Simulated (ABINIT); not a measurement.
# LiNbO3 (R3c): G0W0 with ABINIT, start to end, part 2 of 3

How does a plane-wave GW calculation on LiNbO3 (R3c) run from the first input to the gap?

ABINIT 10.8.3; PBE and many-body steps on it, plane waves. Known limits of the many-body steps: not at the basis limit; no spin-orbit coupling; coarse k mesh.

So far. Step 2 (Ground state): The gap is indirect, with the least direct gap 0.002 eV higher.

## 3. Bands along the symmetry lines

Level of this step: DFT, PBE, plane waves, norm-conserving pseudopotentials (ABINIT).

The cheap functional maps the bands first; the places of the edges decide which points the dearer methods must see.

run.abi reads:

```
acell 3*1.0 Angstrom
rprim 
  2.575800000019 1.487138823389 4.623000000000
  -2.575800000018 1.487138823389 4.623000000000
  0.000000000000 -2.974277646779 4.623000000000
ntypat 3
znucl 3 41 8
natom 10
typat 1 1 2 2 3 3 3 3 3 3
xred 
  0.281500000000 0.281500000000 0.281500000000
  0.781500000000 0.781500000000 0.781500000000
  0.000055000000 0.000055000000 0.000055000000
  0.500055000000 0.500055000000 0.500055000000
  0.112310000000 0.358360000000 0.719590000000
  0.719590000000 0.112310000000 0.358360000000
  0.358360000000 0.719590000000 0.112310000000
  0.219590000000 0.858360000000 0.612310000000
  0.858360000000 0.612310000000 0.219590000000
  0.612310000000 0.219590000000 0.858360000000
pp_dirpath "pseudos"
pseudos "Li.upf, Nb.upf, O.upf"
ecut 37
iscf -2
irdden 1
kptopt 0
nkpt 31
kpt 
  0.00000000 0.00000000 0.00000000
  -0.12500000 -0.12500000 -0.12500000
  -0.25000000 -0.25000000 -0.25000000
  -0.37500000 -0.37500000 -0.37500000
  -0.50000000 -0.50000000 -0.50000000
  -0.50000000 -0.43391329 -0.56608671
  -0.50000000 -0.36782657 -0.63217342
  -0.50000000 -0.30173986 -0.69826014
  -0.50000000 -0.23565315 -0.76434685
  -0.23565315 0.23565315 -0.50000000
  -0.17673986 0.17673986 -0.50000000
  -0.11782658 0.11782658 -0.50000000
  -0.05891329 0.05891329 -0.50000000
  0.00000000 0.00000000 -0.50000000
  0.00000000 0.00000000 -0.37500000
  0.00000000 0.00000000 -0.25000000
  0.00000000 0.00000000 -0.12500000
  0.00000000 0.00000000 0.00000000
  0.00000000 0.09195664 -0.09195664
  0.00000000 0.18391329 -0.18391329
  0.00000000 0.27586993 -0.27586993
  0.00000000 0.36782657 -0.36782657
  -0.36782657 0.00000000 -0.63217343
  -0.40086993 0.00000000 -0.59913007
  -0.43391329 0.00000000 -0.56608671
  -0.46695664 0.00000000 -0.53304336
  -0.50000000 0.00000000 -0.50000000
  -0.37500000 0.00000000 -0.37500000
  -0.25000000 0.00000000 -0.25000000
  -0.12500000 0.00000000 -0.12500000
  0.00000000 0.00000000 0.00000000
istwfk *1
nband 48
nbdbuf 9
tolwfr 1e-07
nstep 50
prtwf 0
prtvol 0
indata_prefix "in"
outdata_prefix "out"
tmpdata_prefix "tmp"
```

Command:

```sh
$ OMP_NUM_THREADS=1 mpirun -n 8 abinit run.abi > log
```

Numbers of over 12 decimals in the logs are rounded to 6 here.

The program printed:

```text
.Version 10.8.3 of ABINIT. v10.8.2 released Aug 2026.

 Symmetries : space group R3 c (#161); Bravais hR (rhombohedral)
[... echo of the input left out ...]
== DATASET  1 ==================================================================
-   mpi_nproc: 8, omp_nthreads: 1 (-1 if OMP is not activated)

--- !DatasetInfo
iteration_state: {dtset: 1, }
dimensions: {natom: 10, nkpt: 31, mband: 48, nsppol: 1, nspinor: 1, nspden: 1, mpw: 7739, }
cutoff_energies: {ecut:  37.0, pawecutdg:  -1.0, }
electrons: {nelect:   6.80000000E+01, charge:   0.00000000E+00, occopt:   1.00000000E+00, tsmear:   1.00000000E-02, }

 Real(R)+Recip(G) space primitive vectors, cartesian coordinates (Bohr,Bohr^-1):
 R(1)=  4.8675566  2.8102851  8.7362039  G(1)=  0.1027209  0.0593060  0.0381554
 R(2)= -4.8675566  2.8102851  8.7362039  G(2)= -0.1027209  0.0593060  0.0381554
 R(3)=  0.0000000 -5.6205702  8.7362039  G(3)=  0.0000000 -0.1186119  0.0381554
 Unit cell volume ucvol=  7.1702681E+02 bohr^3
 Angles (23,13,12)=  5.58832370E+01  5.58832370E+01  5.58832370E+01 degrees

 getcut: wavevector=  0.0000  0.0000  0.0000  ngfft=  60  60  60
         ecut(hartree)=     37.000   => boxcut(ratio)=   2.10943

--- Pseudopotential description ------------------------------------------------
- Li Generated using ONCVPSP code by D. R. Hamann
-  3.00000   3.00000  171031                  znucl, zion, pspdat
12 -101130 1 -1 1944                          pspcod,pspxc,lmax,lloc,mmax
     nproj     2     2     0
  pspatm : epsatm=    2.74360059
         --- l  ekb(1:nproj) -->
             0   -4.951544   -1.544797
             1   -2.250661   -0.474685
 pspatm: atomic psp has been read  and splines computed

- Nb Generated using ONCVPSP code by D. R. Hamann
- 41.00000  13.00000  171031                  znucl, zion, pspdat
12 -101130 2 -1 1680                          pspcod,pspxc,lmax,lloc,mmax
     nproj     2     2     2
  pspatm : epsatm=   15.70506314
         --- l  ekb(1:nproj) -->
             0   12.947070    1.341137
[...]
pspatm: atomic psp has been read  and splines computed

- O Generated using ONCVPSP code by D. R. Hamann
-  8.00000   6.00000  171031                  znucl, zion, pspdat
12 -101130 2 -1 936                           pspcod,pspxc,lmax,lloc,mmax
     nproj     2     2     1
  pspatm : epsatm=    6.19545534
         --- l  ekb(1:nproj) -->
[...]
2   -1.331955
 pspatm: atomic psp has been read  and splines computed

--------------------------------------------------------------------------------

================================================================================
 prteigrs : about to open file out_EIG
 Non-SCF case, kpt    1 (  0.00000  0.00000  0.00000), residuals and eigenvalues=
  4.65E-08  3.62E-08  8.23E-08  3.09E-08  1.80E-08  6.51E-08  2.62E-08  1.95E-08
[...]
4.4848E-01  5.3259E-01  5.3272E-01  5.4920E-01  6.3945E-01  6.4808E-01

--- !ResultsGS
iteration_state: {dtset: 1, }
comment   : Summary of ground state results
lattice_vectors:
- [  4.8675566,   2.8102851,   8.7362039, ]
- [ -4.8675566,   2.8102851,   8.7362039, ]
- [  0.0000000,  -5.6205702,   8.7362039, ]
lattice_lengths: [  10.38807,   10.38807,   10.38807, ]
lattice_angles: [ 55.883,  55.883,  55.883, ] # degrees, (23, 13, 12)
lattice_volume:   7.1702681E+02
convergence: {deltae:  0.000E+00, res2:  0.000E+00, residm:  9.962E-08, diffor:  0.000E+00, }
etotal    :  -2.38672265E+02
entropy   :   0.00000000E+00
fermie    :   1.64459932E-01
cartesian_stress_tensor: null
pressure_GPa: null
xred      :
- [  2.8150E-01,   2.8150E-01,   2.8150E-01, Li]
- [  7.8150E-01,   7.8150E-01,   7.8150E-01, Li]
- [  5.5000E-05,   5.5000E-05,   5.5000E-05, Nb]
- [  5.0006E-01,   5.0005E-01,   5.0005E-01, Nb]
- [  1.1231E-01,   3.5836E-01,   7.1959E-01,  O]
- [  7.1959E-01,   1.1231E-01,   3.5836E-01,  O]
- [  3.5836E-01,   7.1959E-01,   1.1231E-01,  O]
- [  2.1959E-01,   8.5836E-01,   6.1231E-01,  O]
- [  8.5836E-01,   6.1231E-01,   2.1959E-01,  O]
- [  6.1231E-01,   2.1959E-01,   8.5836E-01,  O]
cartesian_forces: null
force_length_stats: {min: null, max: null, mean: null, }

 Integrated electronic density in atomic spheres:
 ------------------------------------------------
 Atom  Sphere_radius  Integrated_density
[...]
================================================================================

 ----iterations are completed or convergence reached----

 Mean square residual over all n,k,spin=   49.510E-09; max=  99.620E-09
 reduced coordinates (array xred) for   10 atoms
[...]
0.858360000000      0.612310000000      0.219590000000
       0.612310000000      0.219590000000      0.858360000000

 cartesian coordinates (angstrom) at end:
    1      2.8e-13    -2.8e-13     3.904123
    2      7.8e-13    -7.8e-13    10.838624
    3      0.000000    -0.000000     0.000762795
[...]
9      0.633776     1.533969     7.814072
   10      1.011568    -1.315850     7.814072
 length scales=  1.889726125908  1.889726125908  1.889726125908 bohr
              =  1.000000000000  1.000000000000  1.000000000000 angstroms
 prteigrs : about to open file out_EIG
 Eigenvalues (hartree) for nkpt=  31  k points:
 kpt#   1, nband= 48, wtk=  1.00000, kpt=  0.0000  0.0000  0.0000 (reduced coord)
[...]
kpt#   2, nband= 48, wtk=  1.00000, kpt= -0.1250 -0.1250 -0.1250 (reduced coord)
[...]
kpt#   3, nband= 48, wtk=  1.00000, kpt= -0.2500 -0.2500 -0.2500 (reduced coord)
[...]
kpt#  30, nband= 48, wtk=  1.00000, kpt= -0.1250  0.0000 -0.1250 (reduced coord)
[...]
kpt#  31, nband= 48, wtk=  1.00000, kpt=  0.0000  0.0000  0.0000 (reduced coord)
[...]
0.16446    0.16446    0.29743    0.29743    0.31460    0.35543    0.35543    0.36172
   0.43395    0.44848    0.44848    0.53259    0.53272    0.54920    0.63945    0.64808

== END DATASET(S) ==============================================================
================================================================================

 -outvars: echo values of variables after computation  --------
            nband          48
             nkpt          31
          spgroup         161
 [... the other variables as echoed above ...]

 Calculation completed.
```

It took 32 s on 8 MPI ranks of Arm Neoverse V2, shared host; peak memory 0.84 GiB.

Numbers from this step:

- gap: 3.585 eV
- k of the valence top: -0.125, -0.125, -0.125
- k of the conduction bottom: -0.125, 0, -0.125
- least direct gap: 3.618 eV

The gap is 3.585 eV, −0.031 eV from the run before at this level.

Electronic bands along the path, in eV, zero at the top of the highest filled band:

| point | band 31 | band 32 | band 33 | band 34 | band 35 | band 36 | band 37 | band 38 |
| --- | --- | --- | --- | --- | --- | --- | --- | --- |
| Γ | -0.70 | -0.48 | -0.01 | -0.01 | 3.61 | 3.61 | 4.08 | 5.19 |
| halfway | -0.62 | -0.42 | -0.03 | -0.03 | 4.03 | 4.03 | 4.24 | 5.13 |
| T | -0.32 | -0.32 | -0.32 | -0.32 | 4.66 | 4.66 | 4.86 | 4.86 |
| halfway | -0.57 | -0.57 | -0.26 | -0.26 | 4.32 | 4.32 | 4.81 | 4.81 |
| H2 | -0.58 | -0.58 | -0.26 | -0.26 | 3.93 | 3.93 | 4.77 | 4.77 |
| jump to H0 | -0.58 | -0.58 | -0.26 | -0.26 | 3.93 | 3.93 | 4.77 | 4.77 |
| halfway | -0.47 | -0.47 | -0.18 | -0.18 | 3.82 | 3.82 | 4.78 | 4.78 |
| L | -0.30 | -0.30 | -0.22 | -0.22 | 3.91 | 3.91 | 4.74 | 4.74 |
| halfway | -0.47 | -0.41 | -0.21 | -0.08 | 3.66 | 3.77 | 4.21 | 4.92 |
| Γ | -0.70 | -0.48 | -0.01 | -0.01 | 3.61 | 3.61 | 4.08 | 5.19 |
| halfway | -0.50 | -0.34 | -0.29 | -0.06 | 3.70 | 3.97 | 4.21 | 4.74 |
| S0 | -0.71 | -0.50 | -0.40 | -0.11 | 3.59 | 4.11 | 4.70 | 4.78 |
| jump to S2 | -0.71 | -0.50 | -0.40 | -0.11 | 3.59 | 4.11 | 4.70 | 4.78 |
| halfway | -0.72 | -0.60 | -0.43 | -0.15 | 3.62 | 4.16 | 4.63 | 4.76 |
| F | -0.71 | -0.65 | -0.48 | -0.19 | 3.70 | 4.18 | 4.63 | 4.68 |
| halfway | -0.70 | -0.37 | -0.30 | -0.09 | 3.67 | 4.15 | 4.26 | 4.72 |
| Γ | -0.70 | -0.48 | -0.01 | -0.01 | 3.61 | 3.61 | 4.08 | 5.19 |

## 4. Empty states on the mesh, 2×2×2 mesh, 574 bands

The sums over transitions need many empty states on a uniform mesh; this step solves for them.

run.abi reads:

```
acell 3*1.0 Angstrom
rprim 
  2.575800000019 1.487138823389 4.623000000000
  -2.575800000018 1.487138823389 4.623000000000
  0.000000000000 -2.974277646779 4.623000000000
ntypat 3
znucl 3 41 8
natom 10
typat 1 1 2 2 3 3 3 3 3 3
xred 
  0.281500000000 0.281500000000 0.281500000000
  0.781500000000 0.781500000000 0.781500000000
  0.000055000000 0.000055000000 0.000055000000
  0.500055000000 0.500055000000 0.500055000000
  0.112310000000 0.358360000000 0.719590000000
  0.719590000000 0.112310000000 0.358360000000
  0.358360000000 0.719590000000 0.112310000000
  0.219590000000 0.858360000000 0.612310000000
  0.858360000000 0.612310000000 0.219590000000
  0.612310000000 0.219590000000 0.858360000000
pp_dirpath "pseudos"
pseudos "Li.upf, Nb.upf, O.upf"
ecut 37
ngkpt 2 2 2
nshiftk 1
shiftk 0 0 0
kptopt 1
chksymbreak 0
iscf -2
irdden 1
istwfk *1
nband 574
nbdbuf 52
tolwfr 1e-09
nstep 60
prtvol 0
indata_prefix "in"
outdata_prefix "out"
tmpdata_prefix "tmp"
```

Command:

```sh
$ OMP_NUM_THREADS=2 mpirun -n 4 abinit run.abi > log
```

The program printed:

```text
.Version 10.8.3 of ABINIT. v10.8.2 released Aug 2026.

 Symmetries : space group R3 c (#161); Bravais hR (rhombohedral)
[... echo of the input left out ...]
== DATASET  1 ==================================================================
-   mpi_nproc: 4, omp_nthreads: 2 (-1 if OMP is not activated)

--- !DatasetInfo
iteration_state: {dtset: 1, }
dimensions: {natom: 10, nkpt: 4, mband: 574, nsppol: 1, nspinor: 1, nspden: 1, mpw: 7739, }
cutoff_energies: {ecut:  37.0, pawecutdg:  -1.0, }
electrons: {nelect:   6.80000000E+01, charge:   0.00000000E+00, occopt:   1.00000000E+00, tsmear:   1.00000000E-02, }

 Real(R)+Recip(G) space primitive vectors, cartesian coordinates (Bohr,Bohr^-1):
 R(1)=  4.8675566  2.8102851  8.7362039  G(1)=  0.1027209  0.0593060  0.0381554
 R(2)= -4.8675566  2.8102851  8.7362039  G(2)= -0.1027209  0.0593060  0.0381554
 R(3)=  0.0000000 -5.6205702  8.7362039  G(3)=  0.0000000 -0.1186119  0.0381554
 Unit cell volume ucvol=  7.1702681E+02 bohr^3
 Angles (23,13,12)=  5.58832370E+01  5.58832370E+01  5.58832370E+01 degrees

 getcut: wavevector=  0.0000  0.0000  0.0000  ngfft=  60  60  60
         ecut(hartree)=     37.000   => boxcut(ratio)=   2.10943

--- Pseudopotential description ------------------------------------------------
- Li Generated using ONCVPSP code by D. R. Hamann
-  3.00000   3.00000  171031                  znucl, zion, pspdat
12 -101130 1 -1 1944                          pspcod,pspxc,lmax,lloc,mmax
     nproj     2     2     0
  pspatm : epsatm=    2.74360059
         --- l  ekb(1:nproj) -->
             0   -4.951544   -1.544797
             1   -2.250661   -0.474685
 pspatm: atomic psp has been read  and splines computed

- Nb Generated using ONCVPSP code by D. R. Hamann
- 41.00000  13.00000  171031                  znucl, zion, pspdat
12 -101130 2 -1 1680                          pspcod,pspxc,lmax,lloc,mmax
     nproj     2     2     2
  pspatm : epsatm=   15.70506314
         --- l  ekb(1:nproj) -->
             0   12.947070    1.341137
[...]
pspatm: atomic psp has been read  and splines computed

- O Generated using ONCVPSP code by D. R. Hamann
-  8.00000   6.00000  171031                  znucl, zion, pspdat
12 -101130 2 -1 936                           pspcod,pspxc,lmax,lloc,mmax
     nproj     2     2     1
  pspatm : epsatm=    6.19545534
         --- l  ekb(1:nproj) -->
[...]
2   -1.331955
 pspatm: atomic psp has been read  and splines computed

--------------------------------------------------------------------------------

================================================================================
 prteigrs : about to open file out_EIG
 Non-SCF case, kpt    1 (  0.00000  0.00000  0.00000), residuals and eigenvalues=
  2.80E-10  3.56E-10  1.28E-10  1.48E-10  8.15E-11  1.05E-10  7.94E-11  8.06E-11
[...]
2.87E-04  6.25E-04  6.35E-04  1.07E-03  1.39E-03  1.32E-03
 -1.8242E+00 -1.8236E+00 -1.3995E+00 -1.3994E+00 -9.5452E-01 -9.5452E-01
 -9.5152E-01 -9.4868E-01 -9.4868E-01 -9.4466E-01 -4.5643E-01 -4.3193E-01
[...]
6.0342E+00  6.0472E+00  6.0474E+00  6.0689E+00  6.0692E+00  6.0700E+00
  6.0845E+00  6.1108E+00  6.1331E+00  6.1529E+00
 prteigrs : prtvol=0 or 1, do not print more k-points.

--- !ResultsGS
iteration_state: {dtset: 1, }
comment   : Summary of ground state results
lattice_vectors:
- [  4.8675566,   2.8102851,   8.7362039, ]
- [ -4.8675566,   2.8102851,   8.7362039, ]
- [  0.0000000,  -5.6205702,   8.7362039, ]
lattice_lengths: [  10.38807,   10.38807,   10.38807, ]
lattice_angles: [ 55.883,  55.883,  55.883, ] # degrees, (23, 13, 12)
lattice_volume:   7.1702681E+02
convergence: {deltae:  0.000E+00, res2:  0.000E+00, residm:  9.986E-10, diffor:  0.000E+00, }
etotal    :  -2.38672265E+02
entropy   :   0.00000000E+00
fermie    :   1.64459932E-01
cartesian_stress_tensor: null
pressure_GPa: null
xred      :
- [  2.8150E-01,   2.8150E-01,   2.8150E-01, Li]
- [  7.8150E-01,   7.8150E-01,   7.8150E-01, Li]
- [  5.5000E-05,   5.5000E-05,   5.5000E-05, Nb]
- [  5.0006E-01,   5.0005E-01,   5.0005E-01, Nb]
- [  1.1231E-01,   3.5836E-01,   7.1959E-01,  O]
- [  7.1959E-01,   1.1231E-01,   3.5836E-01,  O]
- [  3.5836E-01,   7.1959E-01,   1.1231E-01,  O]
- [  2.1959E-01,   8.5836E-01,   6.1231E-01,  O]
- [  8.5836E-01,   6.1231E-01,   2.1959E-01,  O]
- [  6.1231E-01,   2.1959E-01,   8.5836E-01,  O]
cartesian_forces: null
force_length_stats: {min: null, max: null, mean: null, }

 Integrated electronic density in atomic spheres:
 ------------------------------------------------
 Atom  Sphere_radius  Integrated_density
[...]
================================================================================

 ----iterations are completed or convergence reached----

 Mean square residual over all n,k,spin=   27.662E-11; max=  99.859E-11
 reduced coordinates (array xred) for   10 atoms
[...]
0.858360000000      0.612310000000      0.219590000000
       0.612310000000      0.219590000000      0.858360000000

 cartesian coordinates (angstrom) at end:
    1      2.8e-13    -2.8e-13     3.904123
    2      7.8e-13    -7.8e-13    10.838624
[...]
9      0.633776     1.533969     7.814072
   10      1.011568    -1.315850     7.814072
 length scales=  1.889726125908  1.889726125908  1.889726125908 bohr
              =  1.000000000000  1.000000000000  1.000000000000 angstroms
 prteigrs : about to open file out_EIG
 Eigenvalues (hartree) for nkpt=   4  k points:
 kpt#   1, nband=574, wtk=  0.12500, kpt=  0.0000  0.0000  0.0000 (reduced coord)
[...]
5.95151    5.95152    5.95778    5.95837    5.95838    5.96983    5.96983    5.98198
   6.00577    6.00579    6.01795    6.02168    6.03419    6.04720    6.04738    6.06893
   6.06917    6.07003    6.08447    6.11077    6.13308    6.15288
 prteigrs : prtvol=0 or 1, do not print more k-points.

== END DATASET(S) ==============================================================
================================================================================

 -outvars: echo values of variables after computation  --------
            nband         574
             nkpt           4
          spgroup         161
 [... the other variables as echoed above ...]

 Calculation completed.
```

Run time: 3.9 min. Hardware: 4 MPI ranks; peak memory 0.69 GiB.

Numbers from this step:

| Item | Value |
| --- | --- |
| gap | 3.618 eV |
| k of the valence top | 0, 0, 0 |
| k of the conduction bottom | 0, 0, 0 |
| least direct gap | 3.618 eV |
| k points computed | 4 |
| lowest point of the top converged band, above the valence top | 149.6852 eV |

On this mesh the gap is 3.618 eV.

## 5. Screening, 2×2×2 mesh, 522 bands, screening to 201.4 eV

The RPA dielectric matrix is built and inverted for each q.

This step: RPA screening on PBE, plane waves, norm-conserving pseudopotentials.

run.abi: that of step 4 with these lines changed.

```diff
@@ -28,10 +28,11 @@
 chksymbreak 0
-iscf -2
-irdden 1
 istwfk *1
-nband 574
-nbdbuf 52
-tolwfr 1e-09
-nstep 60
-prtvol 0
+occopt 1
+irdwfk 1
+optdriver 3
+nband 522
+ecuteps 7.4
+inclvkb 2
+awtr 1
+symchi 1
 indata_prefix "in"
```

Command:

```sh
$ OMP_NUM_THREADS=1 mpirun -n 8 abinit run.abi > log
```

The program printed:

```text
.Version 10.8.3 of ABINIT. v10.8.2 released Aug 2026.

 Symmetries : space group R3 c (#161); Bravais hR (rhombohedral)
[... echo of the input left out ...]
== DATASET  1 ==================================================================
-   mpi_nproc: 8, omp_nthreads: 1 (-1 if OMP is not activated)

--- !DatasetInfo
iteration_state: {dtset: 1, }
dimensions: {natom: 10, nkpt: 4, mband: 522, nsppol: 1, nspinor: 1, nspden: 1, mpw: 7739, }
cutoff_energies: {ecut:  37.0, pawecutdg:  -1.0, }
electrons: {nelect:   6.80000000E+01, charge:   0.00000000E+00, occopt:   1.00000000E+00, tsmear:   1.00000000E-02, }

 SCREENING: Calculation of the susceptibility and dielectric matrices

 Based on a program developped by R.W. Godby, V. Olevano, G. Onida, and L. Reining.
 Incorporated in ABINIT by V. Olevano, G.-M. Rignanese, and M. Torrent.
.Using double precision arithmetic ; gwpc =  8

[... cell and pseudopotentials left out ...]
--------------------------------------------------------------------------------

 ==== K-mesh for the wavefunctions ====
 Number of points in the irreducible wedge :     4
[... list of points left out ...]
 Together with  6 symmetry operations and time-reversal symmetry
 yields     8 points in the full Brillouin Zone.

 ==== Q-mesh for the screening function ====
 Number of points in the irreducible wedge :     4
[... list of points left out ...]
 Together with  6 symmetry operations and time-reversal symmetry
 yields     8 points in the full Brillouin Zone.

 setmesh: FFT mesh size selected  =    48x   48x   48
          total number of points  =       110592

 vcoul_init : cutoff-mode = AUXILIARY_FUNCTION
 q-points for optical limit:   1
     1)      0.000010    0.000020    0.000030

- screening: taking advantage of time-reversal symmetry
- Maximum band index for partially occupied states nbvw = 34
- Remaining bands to be divided among processors   nbcw = 488
- Number of bands treated by each node ~61

 Number of electrons calculated from density =   68.0000; Expected =   68.0000
 average of density, n =  0.094836
 r_s =    1.3603
 omega_plasma =   29.7059 [eV]

 calculating chi0 at frequencies [eV] :
  1    0.000000E+00    0.000000E+00
  2    0.000000E+00    2.970588E+01

--------------------------------------------------------------------------------
  q-point number  1        q = ( 0.000000, 0.000000, 0.000000) [r.l.u.]
--------------------------------------------------------------------------------
[... chi0 elements left out ...]
 For q-point:  0.000010 0.000020 0.000030
  dielectric constant =   5.1657
  dielectric constant without local fields =   5.8081

  Average fulfillment of the sum rule on Im[epsilon] for q-point    1 :     86.41  [%]
[... wings left out ...]
  q-point number  2        q = ( 0.500000, 0.000000, 0.000000) [r.l.u.]
--------------------------------------------------------------------------------
[... chi0 elements left out ...]
  Average fulfillment of the sum rule on Im[epsilon] for q-point    2 :     88.57  [%]

 [... 2 further q-points ...]
```

Wall time 2.9 min (8 MPI ranks); peak memory 6.8 GiB.

Numbers from this step:

```yaml
eps_infinity_with_local_fields_on_this_mesh_along_the_program_s_q_direction: 5.166
the_same_without_local_fields: 5.808
plasma_frequency: 29.71 eV
plane_waves_in_the_screening_matrix: 683
```

Local fields lower ε∞ by 11 %. On a Γ-centred mesh this coarse the value itself is usually too large, while a short band sum pulls it down.

(Part 2 of 3 ends here.)

[Paths, hosts, dates, memory and timing lines, banners, echoed tables and standing remarks are left out of the program output.]

[Logs are printed without paths, hosts, clocks, repeated set-up lines and the standing remarks that a program may print on its own settings, such as how far it seeks lower states.]

[Runs of the session that timed out or met a known fault of the program may be left out.]

[Hosts, paths, dates, database ids (printed as entryN), source tags and the programs' standing remarks are cut or masked in the printed files.]

[G0W0 gaps are taken among the corrected bands and points alone; a level outside them can change the order at an edge.]

[Where the unnamed code stands beside ABINIT at settings called matched, ABINIT's density can come from a denser mesh and the files from another edition; pairs whose starting gaps differed by over 0.03 eV were left out, so agreement reads better than it is.]
